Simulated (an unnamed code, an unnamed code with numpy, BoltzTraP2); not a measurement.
# What limits the mobility in HfO2

Aim: how strongly do carriers in HfO2 couple to the lattice, and what mobility can be expected?

Program: the unnamed code. Level of theory: DFT LDA, scalar-relativistic, plane waves, PAW. Results are calculated unless marked as measured.

### 1. The structure

It takes space group Fm-3m (No. 225, cubic). Conventional cell: a = 5.115 Å, b = 5.115 Å, c = 5.115 Å, α = 90.00°, β = 90.00°, γ = 90.00°. Hf has 8 O at 2.21 Å nearest. Nearest to O lie 4 Hf at 2.21 Å. Farther neighbours and most contacts between anions are not listed.

### 2. The cell as tabulated

The cell keeps its given size, so that the results do not carry the functional's error in volume. The pressure of -17 GPa is far more than such an error explains, so the entry or the level fits this crystal badly. Symmetry or small forces leave the ions in place.

input.yaml

```yaml
crystal:
  lattice:
    - [0.0, 2.5575, 2.5575]
    - [2.5575, 0.0, 2.5575]
    - [2.5575, 2.5575, 0.0]
  atoms:
    - { symbol: Hf, position: [0.0, 0.0, 0.0] }
    - { symbol: O, position: [0.25, 0.25, 0.25] }
    - { symbol: O, position: [0.75, 0.75, 0.75] }
kpoints:
  mp_grid: { grid: [8, 8, 8] }
hamiltonian:
  xc: lda
scf:
  occupations: { method: gaussian, width: 0.02 }
output:
  forces: true
  stress: true
  eigenvalues: true
  populations: true
  write_density: true
  write_potential: true
  elf: true
  volumetric_format: npy
```

Started as:

```
$ dft run input.yaml --threads 2 --pin off --max-ram 5120MiB --backend cpu --events-out ev --progress --plain --runs-dir out
```

Numbers of over 12 decimals in the logs are rounded to 6 here.

The log of the run:

```text
Engine: dft, aarch64-unknown-linux-gnu
Pseudopotentials: kind: paw
Pseudopotential: Hf, paw, valence charge 26, recommended cutoff 420 eV (normal), Hf.paw
Pseudopotential: O, paw, valence charge 6, recommended cutoff 420 eV (normal), O.paw
Functional definition: SPW92
  exchange = slater_x
  correlation = pw_c
Crystal: 3 atoms, lattice volume = 33.456 Å³
Basis set: ecut = 420 eV, 645 PW (Γ)
[...]
k-point 1: bands = [... 15 lower, 10.2520, 14.0425, 14.2221, 14.2221, 19.0328, 19.0328, 21.1390, 24.4810]
  k-point 2: bands = [... 15 lower, 11.2148, 13.1254, 13.7035, 13.7035, 19.4519, 19.4519, 21.8177, 23.9350]
  k-point 28: bands = [... 15 lower, 12.5616, 12.5616, 13.6983, 14.9185, 19.6648, 19.9717, 21.9073, 21.9073]
--- Löwdin populations: 3 sites ---
  site symbol       q [e]
     0     Hf     24.5780
     1      O      6.6609
     2      O      6.6609
  spilling = 0.002636 (of n_electrons = 38.000000)
[key lines of the parts left out:]
SCF converged after 7 iterations
Free energy (F): -16592.865878 eV
Fermi energy:    16.873440 eV
P = ⅓ Tr σ = -16.5481 GPa (-165.481 kbar)
```

Wall time 0.96 s (2 threads of Arm Neoverse V2, shared host); peak memory 0.3 GiB; 1.7 s of CPU time.

This step gave:

- free energy: -16592.8659 eV
- pressure: -16.55 GPa
- energy per atom: -5530.9553 eV
- volume per atom: 11.15 Å³
- VBM k: 0, -0.5, -0.5
- CBM k: 0, -0.5, -0.5
- gap on the ground-state mesh: 3.505 eV
- direct gap on the ground-state mesh: 3.505 eV

At this level the gap is 3.50 eV on the k-mesh of the self-consistent run, which can miss the band edges.

### 3. Curvature at the band edges

Central differences along 13 directions give the curvature at each extremum. Two step lengths are used, which the caption names.

input.yaml, the sections that differ from step 2:

```yaml
scf:
  occupations: { method: gaussian, width: 0.01 }
  n_extra_bands: 9
output:
  eigenvalues: true
  eigenstates:
    kpoints:
      - [0.0, -0.5, -0.5]
      - [0.0, -0.49674369, -0.49674369]
      - [0.00325631, -0.5, -0.49674369]
      - [0.00325631, -0.49674369, -0.5]
      - [0.002302559, -0.497697441, -0.495394882]
      - [-0.002302559, -0.497697441, -0.5]
      - [0.002302559, -0.495394882, -0.497697441]
      - [-0.002302559, -0.5, -0.497697441]
      [... 257 more points cut here ...]
checkpoint:
  read: start.run
  write: ck
  compress: false
  write_wavefunctions: false
  write_every: 100000
# crystal, kpoints, hamiltonian: as in step 2
```

The log of the run:

```text
[...]
Crystal: 3 atoms, lattice volume = 33.456 Å³
Basis set: ecut = 420 eV, 645 PW (Γ)
Bands: 28, of which v1, the nominal top of the filled ones, is band 19 counted from 1 (18 counted from 0)
Symmetry: 48 space group operations
[...]
k-points: 29 of 512
[...]
--- Band table (eV; the first three rows and the last of 29) ---
  k-point 0: bands = [... 15 lower, 9.8335, 14.5082, 14.5082, 14.5082, 18.7492, 18.7492, 20.5270, 25.1616, ... 5 higher]
  k-point 1: bands = [... 15 lower, 10.2520, 14.0426, 14.2221, 14.2221, 19.0328, 19.0328, 21.1390, 24.4810, ... 5 higher]
  k-point 2: bands = [... 15 lower, 11.2148, 13.1254, 13.7035, 13.7035, 19.4518, 19.4518, 21.8177, 23.9350, ... 5 higher]
  k-point 28: bands = [... 15 lower, 12.5616, 12.5616, 13.6983, 14.9185, 19.6647, 19.9716, 21.9073, 21.9073, ... 5 higher]
[key lines of the parts left out:]
SCF converged after 2 iterations
Free energy (F): -16592.865878 eV
Fermi energy:    16.873438 eV
```

The job ended after 3.7 s (2 threads; peak memory 0.35 GiB).

Numbers from this step:

```yaml
gap: 3.505 eV
least_direct_gap_at_the_extrema: 3.505 eV
```

Principal masses from central differences at 0.008 and 0.03 1/Å; none where several bands meet, where no mass tensor could be fitted or where the gap at the point is too small for a parabola. Band extrema:

| band | point | k1 | k2 | k3 | valleys in the zone | degeneracy | E - E_VBM (eV) | direct gap there (eV) | m1 (m_e) | m2 (m_e) | m3 (m_e) | DOS mass of one valley (m_e) | conductivity mass (m_e) | non-parabolicity (1/eV) |
| --- | --- | --- | --- | --- | --- | --- | --- | --- | --- | --- | --- | --- | --- | --- |
| conduction | X | 0 | -0.5 | -0.5 | 3 | 1 | 3.505 | 3.505 | 0.709 | 0.709 | 1.18 | 0.839 | 0.817 | - |
| conduction | Γ | 0 | 0 | 0 | 1 | 2 | 3.628 | 4.241 | - | - | - | - | - | - |
| conduction | Γ-K 0.68 | 0 | 0.2553 | -0.2553 | 12 | 1 | 4.066 | 4.823 | 1.02 | 1.84 | 2.81 | 1.74 | 1.59 | - |
| valence | X | 0 | -0.5 | -0.5 | 3 | 1 | 0 | 3.505 | 0.284 | 3.15 | 3.15 | 1.41 | 0.722 | - |
| valence | Γ-K 0.33 | 0 | 0.1241 | -0.1241 | 12 | 1 | -0.5843 | 4.583 | 0.264 | 2.73 | 23.8 | 2.58 | 0.716 | - |

The refined gap is 3.505 eV, within a few meV of the value on the ground-state mesh. Spin–orbit coupling is left out, and with these heavy atoms it can move the edges and change the masses.

### 4. Deformation potentials

Levels of different cells share no zero. Differences between bands need none; single edges are taken against the potential at the nuclei and a deep semicore band.

This step: DFT LDA, scalar-relativistic, plane waves, PAW (unnamed code with numpy post-processing).

This step gave:

| Property | Result |
| --- | --- |
| bulk modulus | 210 GPa |
| conduction volume potential | 2.241 eV, from the deepest semicore band |
| valence volume potential | 4.664 eV, from the deepest semicore band |
| C11 | 507.2 GPa |
| C12 | 60.9 GPa |
| C44 | 60.1 GPa |
| Ξu of the X valleys | 0.246 eV, Herring-Vogt Xi_u of that conduction valley |
| effective acoustic potentials | 2.25 eV, electrons, as the scattering model takes them: the volume part, with a shear part where a uniaxial potential or b and d were obtained; below cubic symmetry the r.m.s. over the strain directions that were run, each counted once |
| volume deformation potential of the gap | -2.423 eV, dE_gap/dlnV |
| pressure coefficient of the gap | 11.5 meV/GPa |

Central differences at +-0.005; hydro per unit volume strain; trig: xy = yz = xz; mean over a degenerate set; potential at the nuclei: smooth potential under a Gaussian of 0.2 Å, mean over atoms; neither reference gives absolute potentials. Deformation, by row:

| strain | band | point | kx (Å⁻¹) | ky (Å⁻¹) | kz (Å⁻¹) | dE/d(strain), from the electrostatic potential at the nuclei (eV) | the same from the deepest semicore band (eV) | lowest branch less the mean (eV) | highest branch less the mean (eV) |
| --- | --- | --- | --- | --- | --- | --- | --- | --- | --- |
| hydro | conduction | X | -1.228 | 0 | 0 | -0.389 | 2.241 | - | - |
| hydro | conduction | Γ | 0 | 0 | 0 | -0.145 | 2.484 | 0 | 0 |
| hydro | conduction | Γ-K 0.68 | 0 | 0.627 | -0.627 | -0.73 | 1.899 | - | - |
| hydro | valence | X | -1.228 | 0 | 0 | 2.034 | 4.664 | - | - |
| zz | conduction | X | -1.228 | 0 | 0 | -0.475 | 2.161 | - | - |
| zz | conduction | X | 0 | 0 | -1.228 | -0.228 | 2.407 | - | - |
| zz | conduction | Γ | 0 | 0 | 0 | -0.148 | 2.488 | -5.129 | 5.129 |
| zz | conduction | Γ-K 0.68 | 0 | 0.627 | -0.627 | -3.539 | -0.904 | - | - |
| zz | conduction | Γ-K 0.68 | 0.627 | -0.627 | 0 | 4.877 | 7.512 | - | - |
| zz | valence | X | -1.228 | 0 | 0 | 5.43 | 8.065 | - | - |
| zz | valence | X | 0 | 0 | -1.228 | -4.771 | -2.135 | - | - |
| trig | conduction | X | -1.228 | 0 | 0 | -0.023 | -0.011 | - | - |
| trig | conduction | Γ | 0 | 0 | 0 | -0.009 | 0.003 | 0 | 0 |
| trig | conduction | Γ-K 0.68 | 0 | 0.627 | -0.627 | 7.409 | 7.421 | - | - |
| trig | conduction | Γ-K 0.68 | -0.627 | 0 | -0.627 | -7.434 | -7.422 | - | - |
| trig | valence | X | -1.228 | 0 | 0 | -0.05 | -0.038 | - | - |

One per cent more volume, by uniform scaling, moves the gap of 3.50 eV by -24 meV.

### 5. Zone-centre phonons and dielectric response

The response to fields and displacements at Γ gives ε∞, the Born charges and the optical modes.

This step: DFT LDA, scalar-relativistic, plane waves, PAW (unnamed code).

input.yaml, the sections that differ from step 3:

```yaml
scf:
  occupations: { method: fixed }
output:
  eigenvalues: true
phonons:
  method: dfpt
  dielectric: true
  rigid_motions: translations
# crystal, kpoints, hamiltonian: as in step 3
# checkpoint: removed
```

The log of the run:

```text
[...]
Crystal: 3 atoms, lattice volume = 33.456 Å³
Basis set: ecut = 420 eV, 645 PW (Γ), exchange–correlation on 50×50×50 points (8 copies of the dense FFT grid, shifted against one another)
Bands: 23, of which v1, the nominal top of the filled ones, is band 19 counted from 1 (18 counted from 0)
[... 1 set-up line as in the run before ...]
k-points: 95 of 512 (irreducible under 4 space group operations, time reversal used)
[...]
optical modes at Γ + LO–TO along q̂ = [1.0000, 0.0000, 0.0000]:
      ω (cm⁻¹)  modes    IR ((D/Å)²/amu)
[...]
optical modes at Γ + LO–TO along q̂ = [0.0000, 1.0000, 0.0000]:
      ω (cm⁻¹)  modes    IR ((D/Å)²/amu)
[...]
582.24      1            26.2855
  optical modes at Γ + LO–TO along q̂ = [0.0000, 0.0000, 1.0000]:
      ω (cm⁻¹)  modes    IR ((D/Å)²/amu)
        174.29      2            52.5710
        537.62      3             0.0000
        582.24      1            26.2855
[key lines of the parts left out:]
SCF converged after 8 iterations
Free energy (F): -16592.865879 eV
Fermi energy:    15.121040 eV
```

Run time: 20 s. Hardware: 2 threads; peak memory 0.56 GiB.

Numbers from this step:

```
CBM k       : -0.5, 0, -0.5
point group : m-3m
```

ε∞:

```
5.43 0.00 0.00
0.00 5.43 0.00
0.00 0.00 5.43
```

ε₀ (ions relaxed, fixed cell):

```
60.59  0.00  0.00
 0.00 60.59  0.00
 0.00  0.00 60.59
```

Born charge (rows field, columns displacement) (e), principal values of the symmetric part by kind of site:

| atom | atoms with these values | low | middle | high | mean |
| --- | --- | --- | --- | --- | --- |
| Hf1 | 1 | 5.56 | 5.56 | 5.56 | 5.56 |
| O2 | 2 | -2.78 | -2.78 | -2.78 | -2.78 |

In full for O2:

```
-2.78  0.00  0.00
 0.00 -2.78  0.00
 0.00  0.00 -2.78
```

Transverse modes. Infrared lines, with heights relative to the strongest:

| position (cm⁻¹) | label | IR intensity ((D/A)^2/amu), degenerate modes summed, relative |
| --- | --- | --- |
| 174 | T1u | 100 |
| 538 | T2g | 0.0 |

No LO-TO term; unit eigenvectors of the mass-weighted matrix. Modes at Γ, with each element's share of the kinetic energy:

| mode | frequency (cm⁻¹) | symmetry | Hf % | O % |
| --- | --- | --- | --- | --- |
| 1 | 0.0 | T1u | 85 | 15 |
| 2 | 0.0 | T1u | 85 | 15 |
| 3 | 0.0 | T1u | 85 | 15 |
| 4 | 174.3 | T1u | 15 | 85 |
| 5 | 174.3 | T1u | 15 | 85 |
| 6 | 174.3 | T1u | 15 | 85 |
| 7 | 537.6 | T2g | 0 | 100 |
| 8 | 537.6 | T2g | 0 | 100 |
| 9 | 537.6 | T2g | 0 | 100 |

Displacements in mode 4 (174.3 cm⁻¹), the largest set to 1:
```
Hf1 -0.18  0.00  0.00
O2   1.00  0.00  0.00
O3   1.00  0.00  0.00
```

Displacements in mode 9 (537.6 cm⁻¹), the largest set to 1:
```
Hf1  0.00  0.00  0.00
O2   1.00 -0.02  0.00
O3  -1.00  0.02  0.00
```

The ions raise the dielectric constant from 5.43 to 60.6, as means over the axes. At Γ itself the modes leave out the LO-TO term; with it the longitudinal polar modes lie above their transverse partners.

### 6. Polaron and mobility models

The masses and dielectric data now enter closed formulas: Feynman's polaron for polar coupling, and, with the potentials and the stiffness, relaxation times for acoustic, polar and impurity scattering.

This step: DFT LDA, scalar-relativistic, plane waves, PAW (unnamed code with numpy post-processing).

This step gave:

```
electron hydrogenic level          : 3.03 meV, effective-mass donor or acceptor, conductivity mass and static constant
electron bohr radius               : 39.3 Å
hole hydrogenic level              : 2.67 meV, effective-mass donor or acceptor, conductivity mass and static constant
hole bohr radius                   : 44.4 Å
Fröhlich estimate of the gap shift : -349 meV, zero-point, weak-coupling estimate
Wannier exciton binding            : 177, 1.42 meV, with eps_inf and with eps_static
```

Parabolic valleys; elastic rates added, polar scattering with in-scattering (Rode's ladder). Electrons at 300 K, model:

| n = N_ionised (cm^-3) | mobility (cm²/Vs) | \|S\| (uV/K) | conductivity (S/cm) | power factor (uW/cm K²) |
| --- | --- | --- | --- | --- |
| 1.00e15 | 71.7 | 1112 | 0.0115 | 0.0142 |
| 1.00e16 | 71.7 | 914 | 0.115 | 0.0958 |
| 1.00e17 | 71.4 | 715 | 1.14 | 0.586 |
| 1.00e18 | 70.1 | 518 | 11.2 | 3.01 |
| 1.00e19 | 63.7 | 322 | 102 | 10.6 |
| 1.00e20 | 43.2 | 136 | 692 | 12.8 |

Parabolic valleys; elastic rates added, polar scattering with in-scattering (Rode's ladder). Holes at 300 K, model:

| n = N_ionised (cm^-3) | mobility (cm²/Vs) | \|S\| (uV/K) | conductivity (S/cm) | power factor (uW/cm K²) |
| --- | --- | --- | --- | --- |
| 1.00e15 | 58.4 | 1178 | 0.00936 | 0.013 |
| 1.00e16 | 58.4 | 980 | 0.0935 | 0.0898 |
| 1.00e17 | 58.3 | 782 | 0.934 | 0.571 |
| 1.00e18 | 57.6 | 584 | 9.23 | 3.14 |
| 1.00e19 | 54.2 | 388 | 86.8 | 13 |
| 1.00e20 | 42.8 | 196 | 685 | 26.2 |

Isotropic Froehlich model, one effective LO mode; binding, v, w, mass and radius near 0 K, while the mobility takes v and w at 300 K. Polarons, by row:

| carrier | Froehlich alpha | alpha hw (meV) | Feynman binding energy (meV) | v | w | model mass v²/w² (band masses) | radius (Å) | Hellwarth mobility at 300 K (cm²/Vs) |
| --- | --- | --- | --- | --- | --- | --- | --- | --- |
| electron | 2.11 | 152 | 157 | 3.22 | 2.65 | 1.47 | 13.6 | 19.4 |
| hole | 2.73 | 197 | 206 | 3.33 | 2.55 | 1.7 | 9.04 | 14.4 |

300 K, model. The mobility by carriers; values in cm²/Vs:

| carriers (cm^-3) | electron, mobility | hole, mobility |
| --- | --- | --- |
| 1.0e15 | 71.7 | 58.4 |
| 1.0e16 | 71.7 | 58.4 |
| 1.0e17 | 71.4 | 58.3 |
| 1.0e18 | 70.1 | 57.6 |
| 1.0e19 | 63.7 | 54.2 |
| 1.0e20 | 43.2 | 42.8 |

Models at n = N_ionised = 1e16 cm^-3; no intervalley or optical deformation scattering. Electron mobility against temperature; values in cm²/Vs:

| temperature (K) | Hellwarth polaron | acoustic | polar optical | impurity | total |
| --- | --- | --- | --- | --- | --- |
| 100 | 2130 | 37600 | 23400 | 1.7e5 | 11700 |
| 150 | 186 | 20500 | 1450 | 2.8e5 | 1320 |
| 200 | 58.4 | 13300 | 342 | 4.1e5 | 331 |
| 300 | 19.4 | 7240 | 72.6 | 7.0e5 | 71.7 |
| 400 | 11.5 | 4700 | 31.5 | 1.0e6 | 31.3 |
| 500 | 8.54 | 3370 | 18.9 | 1.4e6 | 18.8 |
| 700 | 6.1 | 2030 | 10.7 | 2.1e6 | 10.6 |

Models at n = N_ionised = 1e16 cm^-3; no intervalley or optical deformation scattering. Table of hole mobility by temperature; values in cm²/Vs:

| temperature (K) | Hellwarth polaron | acoustic | polar optical | impurity | total |
| --- | --- | --- | --- | --- | --- |
| 100 | 1580 | 4560 | 20500 | 2.4e5 | 3380 |
| 150 | 138 | 2480 | 1270 | 3.9e5 | 796 |
| 200 | 43.2 | 1610 | 299 | 5.7e5 | 245 |
| 300 | 14.4 | 877 | 63.5 | 9.7e5 | 58.4 |
| 400 | 8.56 | 570 | 27.6 | 1.4e6 | 26.1 |
| 500 | 6.37 | 408 | 16.5 | 1.9e6 | 15.8 |
| 700 | 4.62 | 246 | 9.36 | 3.0e6 | 8.99 |

Formulas: α = (e²/4πε₀ħ)(1/ε∞ − 1/ε₀)√(m/2ħω) with the density-of-states mass of one valley; Feynman's variational v and w at temperature (Ōsaka), with Hellwarth's mobility on the conductivity mass; acoustic rate ∝ D² kT g(E)/C; Brooks–Herring impurities; elastic rates added at each energy, and the polar term solved with its in-scattering on Rode's ladder of energies E ± ħω; hydrogenic level 13.6 eV · m/ε₀² on the conductivity mass. The relaxation-time rows were computed again from the same inputs, since a first pass had left out the in-scattering and read low.

The models took:

| Item | Value |
| --- | --- |
| masses from | DFT LDA, scalar-relativistic, plane waves, PAW  |
| coupling from | DFT LDA, scalar-relativistic, plane waves, PAW  |
| ε∞ | 5.43  |
| ε static | 60.59  |
| LO energy | 72.19 meV, effective (Hellwarth-Biaggio B) |
| longitudinal modulus | 376.8 GPa |
| potential reference | deepest semicore band  |
| electron DOS mass | 0.839 m_e, one valley and band |
| electron conductivity mass | 0.817 m_e |
| electron valleys or bands | 3  |
| electron deformation potential | 2.25 eV (0.5 at least) |
| hole DOS mass | 1.41 m_e, one valley and band |
| hole conductivity mass | 0.722 m_e |
| hole valleys or bands | 3  |
| hole deformation potential | 4.66 eV (0.5 at least) |

### 7. Outcome

```
electron polaron                           : α = 2.11, binding 157 meV, Hellwarth mobility (polar modes) 19.4 cm²/Vs at 300 K
hole polaron                               : α = 2.73, binding 206 meV, Hellwarth mobility (polar modes) 14.4 cm²/Vs at 300 K
electron mobility, model, 300 K, 1e17 cm⁻³ : 71.4 cm²/Vs
hole mobility, model, 300 K, 1e17 cm⁻³     : 58.3 cm²/Vs
electron hydrogenic level                  : 3.03 meV, effective-mass donor or acceptor, conductivity mass and static constant
electron bohr radius                       : 39.3 Å
hole hydrogenic level                      : 2.67 meV, effective-mass donor or acceptor, conductivity mass and static constant
hole bohr radius                           : 44.4 Å
Fröhlich estimate of the gap shift         : -349 meV, zero-point, weak-coupling estimate
Wannier exciton binding                    : 177, 1.42 meV, with eps_inf and with eps_static
```

The relaxation-time mobilities include in-scattering, computed again from the inputs after a first pass without it. Both carriers couple with intermediate strength, and form large polarons of raised mass. The continuum model cannot tell whether a carrier traps itself on a few atoms, as holes do in many halides and oxides. Two models stand side by side: the polaron model dresses the carrier and counts polar modes alone, while the relaxation-time model keeps the bare mass and adds acoustic and impurity scattering, so their mobilities need not agree. Hellwarth's formula also reads low where kT is well under the phonon energy, by about 3kT/2ħω. For electrons at 300 K and 1e16 cm⁻³ the polar optical scattering limits the model's mobility. For holes at 300 K and 1e16 cm⁻³ the polar optical scattering limits the model's mobility. These are closed-form models on parabolic, isotropic bands, good for trends. They leave out intervalley, optical deformation and piezoelectric scattering, so where polar coupling is weak the mobilities can be several times too high, for holes up to ten times. Semilocal functionals usually give gaps that are too small, and light masses that are too light along with them. Spin–orbit coupling is left out, which can shift and split bands of the heavier elements. The cell is held at the given size, where this functional leaves a pressure of -16.5 GPa; gaps, masses and elastic constants belong to that cell. Heavy hole masses rest on level differences of a few meV, which the changing plane-wave count disturbs at this cutoff; they can be off by a quarter.

[Launcher and loader lines and one remark on files are left out of these logs.]

[Logs are printed without paths, hosts, clocks, repeated set-up lines and the standing remarks that a program may print on its own settings, such as how far it seeks lower states.]

[Hosts, paths, dates, database ids (printed as entryN), source tags and the programs' standing remarks are cut or masked in the printed files.]
